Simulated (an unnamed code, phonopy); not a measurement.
# KF (Carobbiite): static energy against volume, fitted and tested on a withheld row

System: KF (Carobbiite), 1 K and 1 F in the cell, space group Fm-3m. From the study “KF (Carobbiite, Fm-3m): a volume series of phonon spectra”.

Method: DFT PBE, scalar-relativistic, plane waves, PAW (unnamed code). Settings shared by all rows: cutoff 420 eV.

Results; the value marked ? is withheld:

```csv
volume (Å³/atom),static energy (meV/atom)
19.314,1.71
19.612,?
19.911,0.00
20.209,0.39
20.508,1.50
20.906,4.10
```

**Question.** Fit the rows given and predict the static energy at volume = 19.612 Å³/atom.

**Law.** Energy against volume follows the Birch–Murnaghan form, which is a polynomial in the Eulerian strain: second order (which fixes B′ at 4), a parabola in t = (V/20.209)^(−2/3) − 1. In symbols, E = c0 + c1 t + c2 t², with static energy in meV/atom.

**Fit.** Least squares on 5 rows gives c0 = 0.38102, c1 = -77.8007 and c2 = 3952.95.

```csv
volume (Å³/atom),t,computed,fit,computed − fit
19.314,0.030659,1.71,1.711,-0.001
19.911,0.009953,0.00,-0.002,0.002
20.209,0,0.39,0.381,0.009
20.508,-0.0097436,1.50,1.514,-0.014
20.906,-0.022352,4.10,4.095,0.005
```

The slope vanishes at t = 0.009841, so the minimum lies at V = 20.209 × (1 + t)^(−3/2) = 19.91 Å³/atom. There B = V d²E/dV² = (4/9)(1 + t)² (d²E/dt²) / V = 28.8 GPa.

**Prediction.** At volume = 19.612 Å³/atom, t = 0.020192, so the law predicts 0.422 meV/atom. The computed value is 0.47 meV/atom, 0.048 above the prediction. The row lies between fitted rows, so this is an interpolation. The miss is 6.1 times the rms residual of the fit, 0.008.

So the prediction fails: the law follows the fitted rows but not this one.

Wall times in the study that this comes from, which may hold more runs than are used here (unnamed code, PBE, KF, 2 atoms, cutoff 420 eV), all on 2 threads of Arm Neoverse V2, shared host:

| run | k-mesh | q-mesh | runs | wall time |
| --- | --- | --- | --- | --- |
| SCF | 6×6×6 | – | 1 | 0.35 s |
| cell relaxation | 8×8×8 | – | 2 | 1.6 to 3.1 s each |
| DFPT phonons | 8×8×8 | 4×4×4 | 6 | 86 s to 1.7 min each |
| SCF | 8×8×8 | – | 5 | 0.51 to 0.67 s each |

[Logs are printed without paths, hosts, clocks, repeated set-up lines and the standing remarks that a program may print on its own settings, such as how far it seeks lower states.]

[Hosts, paths, dates, database ids (printed as entryN), source tags and the programs' standing remarks are cut or masked in the printed files.]

[A step with changed settings may run another functional than the one named; its input shows which.]
